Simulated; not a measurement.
# Si_N (+1) in a 54-atom cell of AlN (F-43m), part 2 of 2

One charge state (+1) of a substitutional impurity in AlN (F-43m), run in a cell of 54 host atoms with 1 N taken out and 1 Si put in.

Plane-wave PAW DFT, r2SCAN; relaxation and single points of a defect supercell at fixed charge in a uniform background.

So far: The structure; Geometry, r2SCAN.

### Step 3. Single point

Level of this step: plane-wave PAW DFT, r2SCAN; single point of a charged defect supercell on the structure relaxed with r2SCAN; PAW set soft_1.

Defect states can disperse in a cell of this size, so the energy is taken again at a 2×2×2 shifted mesh, on the relaxed structure. This run also reports how far each state near the gap is spread, and the spin density at the nuclei.

The sampling is now a 2×2×2 shifted mesh.

The input, qp1_M2.point/input.yaml:

```yaml
crystal:
  checkpoint: "../qp1_M2.relax.run"
  host: checkpoint
total_charge: 1
basis:
  ecutwfc: 500
  xc_grid: 2
hamiltonian:
  xc: r2scan
  pseudopotentials: { kind: paw, paw: { folder: soft_1 } }
kpoints:
  mp_grid: { grid: [2, 2, 2], shift: [0.5, 0.5, 0.5] }
magnetization:
  spin_polarized: true
  initial_magnetization: 2
  spin_locking: { lock_magnetization: hard }
scf:
  occupations: { method: fermi_dirac, width: 0.01 }
  max_iter: 80
output:
  forces: true
  eigenvalues: true
  charged_corrections:
    epsilon: 4.64
    static_epsilon: 8.51
    defect_position: [0.416667, 0.416667, 0.416667]
  eigenstates: { localisation: true }
  populations: true
  efg: {}
  band_densities: [{ bands: [v1, v1] }, { bands: [c1, c1] }]
  write_density: true
  write_potential: true
  volumetric_format: npy
checkpoint:
  read: "../qp1_M2.relax.run"
  write: "../qp1_M2.point.run"
  compress: false
  write_wavefunctions: false
  write_every: 100000
```

The run is started by

```
> dft run input.yaml --threads 4 --pin off --max-ram 7536MiB --backend cpu --events-out ev --progress --plain --runs-dir out
```

Numbers of over 12 decimals in the logs are rounded to 6 here.

Log:

```text
[...]
crystal.checkpoint: the structure is that of <dir>, a `relax` run, at its step 7: its result, under r2scan at a charge of 1 e; 54 atoms read, 0 with a starting moment; crystal.structure_sha256 for this input is
[...]
Crystal: 54 atoms, lattice volume = 563.102 Å³
Basis set: ecut = 500 eV, 14331 PW (Γ), exchange–correlation on 144×144×144 points (8 copies of the dense FFT grid, shifted against one another)
Bands: 162, of which v1, the nominal top of the filled ones, is band 107 counted from 1 (106 counted from 0)
Symmetry: 1 space group operations
[...]
k-points: 4 of 8 (time reversal used)
[...]
Stability of the state it starts from, as read at its close in the collinear treatment: not read, because the mixer in use, unlike msr1, does not test its closes by its own steps (another_mixer); its run was given moments
Starting moments: Σ|m| = 2 μB on 54 of 54 sites; this step starts from the density that it was given
[...]
SCF iter  12: F=-25321.130337 eV  HF=-25321.130337 eV  |F-HF|=2.55e-10  |Δ(HF+E_count)|=   1.60e-8  Δρ=7.69e-7 (↑5.13e-7 ↓7.69e-7)  dr2=6.91e-9  dr2_τ=4.62e-11  dr2_m=8.29e-10  M=2.000 μB ∫|m|=2.169 μB  ethr=1.08e-11  ⟨swp⟩=7.0  Hψ=6159  notcnv=0
SCF 1 converged in 12 iterations: F = -25321.130337 eV  dr2 = 6.91e-9
[...]
this state was not tested for a lower state beside it, because the mixer in use, unlike msr1, does not test its closes by its own steps (another_mixer; see scf.mixing.algorithm and scf.lower_state_search)
SCF converged after 12 iterations
Magnetization: 2.0000 μB (108.0000 up, 106.0000 down)
Absolute magnetization: 2.1756 μB (∫|ρ↑−ρ↓|, with the PAW one-centre terms)
[...]
Per-site moments (μB) at R_I (Å): [(-4.915423243145048e-6, 0.779538), (8.66134840769825e-5, 0.777756), (0.00414641, 0.769265), [... 51 left out ...]
Free energy (F): -25321.130337 eV
[...]
Internal energy: -25321.130337 eV  (E = F + TS)
E sigma→0 (E₀):  -25321.130337 eV
Fermi energy:    8.738512 (↑ 9.640450, ↓ 8.738512) eV
[...]
--- Forces (eV/Å), atoms counted from 1 ---
  atom   1  Al     0.04152701     0.04066071     0.04246594
  atom   2  N     -0.02159476    -0.02304190    -0.02060028
  [... 9 atoms left out ...]
  atom  12  N     -0.09395465    -0.02701206     0.01725224
  [... 3 atoms left out ...]
  atom  16  N     -0.09483863     0.01504719    -0.02588483
  [... 7 atoms left out ...]
  atom  24  N     -0.02352440    -0.09789158     0.01610305
  [... 2 atoms left out ...]
  atom  27  Al    -0.02304733    -0.01296574    -0.02994451
  atom  28  Si    -0.00120221    -0.00429273     0.00095620
  atom  29  Al     0.07003440     0.06711900    -0.09786155
  [... 2 atoms left out ...]
  atom  32  N     -0.02611512     0.01483549    -0.09140408
  atom  33  Al     0.07010917    -0.08590527     0.07006362
  [... 10 atoms left out ...]
  atom  44  N      0.01885388    -0.02491184    -0.09209356
  atom  45  Al    -0.09503639     0.06577516     0.07171158
  [... 9 atoms left out ...]
  max |Σ_I F_I| component: 2.66e-2 eV/Å
--- PAW observables at the nuclei: V_zz in 10²¹ V/m², potentials from the cell's mean, atoms counted from 1 ---
  [... 22 lines on atoms farther from the defect left out ...]
  atom  12  N  V_zz =    +0.757266   η = 0.3094   by run symmetry: allowed
            electrostatic potential = -516.604112 V   contact ρ = 1411.266095 e/Å³   contact ρ_s (e/Å³): all electrons +0.297524, valence +0.381748
  [... 6 lines on atoms farther from the defect left out ...]
  atom  16  N  V_zz =    +0.758932   η = 0.3029   by run symmetry: allowed
[...]
atom  24  N  V_zz =    +0.755623   η = 0.3139   by run symmetry: allowed
[...]
atom  27  Al V_zz =    +0.225338   η = 0.1532   by run symmetry: allowed
[...]
atom  28  Si V_zz =   -13.306859   η = 0.0017   by run symmetry: allowed
[...]
atom  29  Al V_zz =    +3.542055   η = 0.2632   by run symmetry: allowed
[...]
atom  32  N  V_zz =    +0.759492   η = 0.2988   by run symmetry: allowed
[...]
atom  33  Al V_zz =    +3.466616   η = 0.2840   by run symmetry: allowed
[...]
atom  44  N  V_zz =    +0.757913   η = 0.3057   by run symmetry: allowed
[...]
atom  45  Al V_zz =    +3.516169   η = 0.2713   by run symmetry: allowed
[...]
--- Charged-cell corrections in eV (Makov–Payne, q = +1.000 e, ε = 4.640 of the electrons, 8.510 with the ions) ---
[...]
E_corr1          = +0.542727  (monopole, q²α_M/2εL)
  F Makov-Payne    = n/a  (the rows are of the electrons' constant alone; dft place-levels tells what screens the charge)
[...]
--- Band table (eV; the first three rows and the last of 8) ---
[...]
[... further k-points left out ...]
--- Löwdin populations: 54 sites ---
  site symbol       q [e]    m [muB]
     0     Al      1.8738    -0.0002
     1      N      6.0319     0.0003
  [... 9 atoms left out ...]
    11      N      6.0230     0.0794
  [... 3 atoms left out ...]
    15      N      6.0228     0.0794
  [... 7 atoms left out ...]
    23      N      6.0229     0.0795
  [... 2 atoms left out ...]
    26     Al      2.0568    -0.0251
    27     Si      4.2106     1.0765
    28     Al      2.0037     0.0932
  [... 2 atoms left out ...]
    31      N      6.0229     0.0794
    32     Al      2.0052     0.0902
  [... 10 atoms left out ...]
    43      N      6.0229     0.0794
    44     Al      2.0042     0.0922
  [... 9 atoms left out ...]
  spilling = 0.008120 (of n_electrons = 214.000000)
--- Band densities, each state counted as filled ---
  window                                       electrons  max residual (eV)  cut levels
  bands: [v1, v1]                    1.000000 + 1.000000             2.7e-4           1
  bands: [c1, c1]                    1.000000 + 1.000000             2.8e-4           1
```

The job ended after 2.1 min (4 threads of Arm Neoverse V1, shared host; peak memory 3 GiB).

In the SCF lines HF is the Harris–Foulkes energy and dr2 the Hartree energy of the density residual, in eV; the loop may stop once dr2 is under the threshold and the program's other checks hold. Hψ counts applications of the Hamiltonian.

Under r2SCAN at a 2×2×2 shifted mesh the largest force component on this structure is 0.10 eV/Å.

States next to the filling edge at the first k-point, on the run's own zero (eigenstates.tsv). The participation number counts the atoms that a state is spread over, of 54; bands count from 0.

| spin | band | energy (eV) | occupation | participation | largest share on | share |
| --- | --- | --- | --- | --- | --- | --- |
| down | 100 | 6.462 | 1.00 | 29.8 | N36 | 0.05 |
| down | 101 | 6.514 | 1.00 | 29.5 | N18 | 0.07 |
| down | 102 | 6.514 | 1.00 | 29.5 | N42 | 0.07 |
| down | 103 | 6.741 | 1.00 | 21.6 | N48 | 0.09 |
| down | 104 | 6.741 | 1.00 | 21.6 | N52 | 0.10 |
| down | 105 | 8.498 | 1.00 | 5.5 | Si28 | 0.38 |
| down | 106 | 9.515 | 0.00 | 5.2 | Si28 | 0.39 |
| down | 107 | 9.515 | 0.00 | 5.2 | Si28 | 0.39 |
| down | 108 | 11.492 | 0.00 | 38.5 | Al27 | 0.06 |
| down | 109 | 11.770 | 0.00 | 39.3 | Al29 | 0.06 |
| down | 110 | 11.771 | 0.00 | 39.3 | Al33 | 0.06 |
| up | 102 | 6.484 | 1.00 | 28.3 | N42 | 0.08 |
| up | 103 | 6.727 | 1.00 | 20.7 | N48 | 0.10 |
| up | 104 | 6.728 | 1.00 | 20.7 | N52 | 0.10 |
| up | 105 | 8.084 | 1.00 | 6.2 | Si28 | 0.34 |
| up | 106 | 8.085 | 1.00 | 6.2 | Si28 | 0.34 |
| up | 107 | 8.234 | 1.00 | 5.7 | Si28 | 0.37 |
| up | 108 | 11.476 | 0.00 | 38.6 | Al27 | 0.06 |
| up | 109 | 11.716 | 0.00 | 40.6 | Al33 | 0.06 |
| up | 110 | 11.716 | 0.00 | 40.5 | Al29 | 0.06 |
| up | 111 | 12.131 | 0.00 | 34.9 | Al27 | 0.08 |
| up | 112 | 12.448 | 0.00 | 35.4 | Si28 | 0.07 |

Under r2SCAN at the first k-point of a 2×2×2 shifted mesh, the highest filled state is spin down, spread over 6 of 54 atoms, and the lowest empty one, 1.02 eV above it, is spin down, spread over 5 of 54 atoms.

Valence electrons by atom (Löwdin), nearest atoms first, with the excess over far atoms of the same element, which can also hold differences between inequivalent host sites (the log counts sites from 0):

| atom | distance from the centre (Å) | electrons | excess |
| --- | --- | --- | --- |
| Si28 | 0.10 | 4.211 | - |
| Al33 | 2.22 | 2.005 | 0.124 |
| Al29 | 2.23 | 2.004 | 0.122 |
| Al45 | 2.23 | 2.004 | 0.123 |
| Al27 | 2.28 | 2.057 | 0.176 |
| N16 | 3.12 | 6.023 | -0.015 |
| N32 | 3.12 | 6.023 | -0.015 |
| N12 | 3.13 | 6.023 | -0.015 |

The largest moments in the atoms' spheres: Si28 0.38, N40 0.06, N24 0.06, N16 0.06, N44 0.06, N12 0.06 μB.

Contact couplings A = (2/3) μ0 ge μB gN μN ρs / (2S h), for each element's most abundant magnetic isotope:

| atom | isotope | distance from the centre (Å) | contact spin density (e/Å³) | A (MHz) |
| --- | --- | --- | --- | --- |
| Al29 | 27Al | 2.23 | 0.462 | 39.9 |
| Al45 | 27Al | 2.23 | 0.456 | 39.4 |
| Al33 | 27Al | 2.22 | 0.445 | 38.4 |
| Si28 | 29Si | 0.10 | 0.325 | -21.4 |
| Al27 | 27Al | 2.28 | -0.227 | -19.6 |
| Al3 | 27Al | 4.76 | 0.148 | 12.8 |
| Al7 | 27Al | 4.76 | 0.148 | 12.8 |
| Al19 | 27Al | 4.76 | 0.148 | 12.8 |
| N12 | 14N | 3.13 | 0.298 | 7.1 |
| N40 | 14N | 3.13 | 0.298 | 7.1 |

Spin density in the ac plane at fractional y = 0.417, through the centre, with atoms of N and Si within 0.45 Å of it.

Ten even steps from '0' (-0.01 e/Å³) to '9' (0.17 e/Å³), each cell a mean:
```
00000000000000000000011100
00000000000000000000000000
10000000000000000000000001
21000000001000000000000001
34100000001100000000000001
12331000001100000000000000
01582000002310000000000000
00231000000110000000000000
00000002210000000000000000
00000024542000000000000000
00000126884100000000000000
00000025995100000000000000
00000013663100000010000000
11110001221112100022110000
01110000011246520012010000
00000000001369952000000000
00000000001258863000000000
00000000000124431000000000
00000000000001110000000000
00000000000000000011000000
00000000001100000155100000
00000000001200000156100000
00000000001100000011431000
00000000001100000000231100
```
Columns run along a (9.3 Å), rows up along c (9.3 Å). Atoms in or near the plane, at fractional coordinates: N at (0.08, 0.08), N at (0.07, 0.42), N at (0.08, 0.75), N at (0.42, 0.07), Si at (0.41, 0.41), N at (0.42, 0.76), N at (0.75, 0.08), N at (0.76, 0.42), N at (0.75, 0.75).

Electrostatic potential energy in the ac plane at fractional y = 0.417, through the centre, with atoms of N and Si within 0.45 Å of it. With pseudopotentials it is smooth inside the atoms' cores, unlike the true potential.

Ten even steps from '_' (-40 eV) to '@' (12 eV), each cell a mean:
```
**##@@@@@@@@##******%%@@@@@@%%******##%%@@@@@@%%****
**##%%@@@@@@%%##****##@@@@@@@@%%******%%@@@@@@@@##**
##%%%%@@@@@@@@%%%%##%%@@@@@@@@@@%%####%%@@@@@@@@@@%%
####%%@@@@@@@@@@%%####%%@@@@@@@@@@%%##%%@@@@@@@@@@@@
++..--##@@@@@@@@%%==..--##@@@@@@@@##--::++@@@@@@@@@@
++____::##%%##%%%%++____--%%@@%%@@##::____**@@@@@@@@
##==....**%%****####--..::##%%####%%**..__==%%%%####
##%%****##%%##****##%%****%%%%******####++**%%##****
**##@@@@@@@@%%##**##%%@@@@@@%%******##%%@@@@@@%%****
**##%%@@@@@@@@%%##%%%%@@@@@@@@%%******%%@@@@@@@@##**
##%%%%@@@@@@@@@@%%%%%%@@@@@@@@@@%%####%%@@@@@@@@@@%%
####%%@@@@@@@@%%##++**%%@@@@@@@@@@%%####@@@@@@@@@@@@
==::==%%@@@@@@%%++::--==##@@@@@@@@%%--::++@@@@@@@@@@
==____--%%@@@@%%**--**++==##@@@@@@%%--____++@@@@@@@@
##--__::##@@%%%%##====++--++%%%%%%%%**::__--##%%####
####++++##%%####%%##==----++%%%%########++**%%##****
**##%%@@@@%%****##%%%%##**##%%%%******##%%@@@@##****
**##%%@@@@%%##****##@@@@@@@@@@@@%%****##%%@@@@%%##**
##%%%%@@@@@@%%%%##%%@@@@@@@@@@@@@@%%####%%@@@@@@@@%%
%%##%%@@@@@@@@@@%%%%%%@@@@@@@@@@@@@@##%%@@@@@@@@@@@@
++::--##@@@@@@@@%%++--**@@@@@@@@@@##----**@@@@@@@@@@
**____::%%@@@@@@%%--____++@@@@@@@@%%::____**@@@@@@@@
%%--__..**%%####%%**..__::##%%####%%++..__--%%######
##%%**++##%%******##**====####******%%##==++%%##****
```
Columns run along a (9.3 Å; values clipped at the 3rd and 97th percentile), rows up along c (9.3 Å). Atoms in or near the plane, at fractional coordinates: N at (0.08, 0.08), N at (0.07, 0.42), N at (0.08, 0.75), N at (0.42, 0.07), Si at (0.41, 0.41), N at (0.42, 0.76), N at (0.75, 0.08), N at (0.76, 0.42), N at (0.75, 0.75).

Valence density in the ac plane at fractional y = 0.417, through the centre, with atoms of N and Si within 0.45 Å of it. It is the smooth field of the valence electrons, not physical close to the nuclei.

Values in e/Å³, 13 rows by 16 columns, each cell a mean:
```
0.2 0.3 0.4 0.3 0.2 0.2 0.3 0.4 0.4 0.2 0.1 0.2 0.3 0.4 0.2 0.1
0.6 0.4 0.1 0.1 0.2 0.6 0.6 0.2 0.1 0.2 0.4 0.6 0.3 0.1 0.1 0.3
2.1 2.4 0.8 0.2 0.3 1.2 2.7 1.6 0.3 0.2 0.7 2.4 2.0 0.5 0.1 0.4
1.3 2.8 1.9 0.5 0.2 0.6 2.2 2.6 0.9 0.2 0.4 1.8 2.9 1.4 0.3 0.3
0.2 0.6 0.6 0.3 0.2 0.2 0.4 0.6 0.5 0.2 0.1 0.3 0.7 0.6 0.3 0.1
0.3 0.2 0.1 0.1 0.2 0.4 0.3 0.2 0.1 0.1 0.3 0.3 0.2 0.1 0.1 0.3
1.6 1.3 0.3 0.1 0.2 0.4 0.4 0.3 0.2 0.1 0.6 1.7 1.3 0.3 0.1 0.5
2.1 3.3 1.5 0.3 0.3 0.4 0.2 0.3 0.4 0.2 0.5 2.2 3.2 1.4 0.3 0.4
0.5 1.3 1.1 0.4 0.2 0.4 0.5 0.3 0.4 0.3 0.2 0.5 1.3 1.0 0.4 0.2
0.2 0.2 0.2 0.2 0.2 0.2 0.3 0.2 0.2 0.2 0.2 0.2 0.2 0.2 0.2 0.2
1.0 0.7 0.2 0.1 0.3 0.7 0.7 0.3 0.1 0.1 0.5 0.9 0.6 0.2 0.1 0.4
2.0 3.0 1.3 0.3 0.3 1.3 3.0 1.8 0.4 0.2 0.6 2.5 2.7 0.8 0.2 0.4
0.8 2.1 1.8 0.5 0.2 0.6 2.0 2.4 0.9 0.2 0.3 1.2 2.4 1.4 0.4 0.2
```
Columns run along a (9.3 Å), rows up along c (9.3 Å). Atoms in or near the plane, at fractional coordinates: N at (0.08, 0.08), N at (0.07, 0.42), N at (0.08, 0.75), N at (0.42, 0.07), Si at (0.41, 0.41), N at (0.42, 0.76), N at (0.75, 0.08), N at (0.76, 0.42), N at (0.75, 0.75).

From the caveats of place-levels on the r2SCAN run of this state at a 2×2×2 shifted mesh, each cut to its opening words:

- charge +1 (2 μB): its sublattices stand up to 0.0034 Å off the host's, which by the two runs' forces adds about +0.01 eV to its energy against the host's, and moves the band [...]
- charge +1 (2 μB): flagged: stability check not made

### Step 4. Summary of results

```json
{"charge": "+1", "total moment": "2.00 μB, locked in the input", "energy gained in the first finished relaxation of this state as set up": "10.54 eV, from the randomly displaced start", "largest displacement from the ideal sites": "0.39 Å", "neighbours of Si28": "Al 2.18, Al 2.26, Al 2.26, Al 2.26, N 3.10, N 3.10, N 3.10, N 3.13, N 3.13, N 3.13, N 3.13, N 3.13, N 3.13 Å", "correction by place-levels, image charge and alignment (r2SCAN)": "0.42 eV", "move of Si28 off its site": "0.09 Å", "highest filled state at the first k-point": "spin down, spread over 6 of 54 atoms", "lowest empty state at the first k-point": "1.02 eV above it, spin down, spread over 5 of 54 atoms", "largest contact hyperfine coupling": "40 MHz (27Al, Al29)"}
```

**Reading.** At charge +1 the cell relaxes by 10.54 eV from its start (a figure that depends in part on that start) in its first finished relaxation; after the last one (r2SCAN) atoms stand up to 0.39 Å from the ideal sites; at the first k-point the highest filled state is spread over 6 of 54 atoms and the lowest empty one lies 1.02 eV above it. place-levels (r2SCAN) holds charge +1 at 2 μB (lowest) and 0 μB (0.46 eV over the lowest), and puts (+1/0) at 1.81 eV above the valence top, with a gap of 3.92 eV. The energy fell by 10.545 eV from the randomly displaced start; against the sites as typed, Al27 ends farthest off, by 0.39 Å, once the mean shift is taken out. Against a neutral run at the same places, place-levels reads the difference in charge as narrow (1.05 Å where it is widest against the cell, wide from 1.31 Å); the carrier so read can be that of either run. What this leaves open: r2SCAN makes the gap too small and tends to spread out bound carriers.

[Logs are printed without paths, hosts, clocks, repeated set-up lines and the standing remarks that a program may print on its own settings, such as how far it seeks lower states.]

[Hosts, paths, dates, database ids (printed as entryN), source tags and the programs' standing remarks are cut or masked in the printed files.]

[A defect's name tells the site on which it was built; relaxed atoms can leave that site.]

[For some hosts the program warned that the k-mesh of the response run may be too coarse for force constants and the static dielectric constant; such warnings are not shown here.]
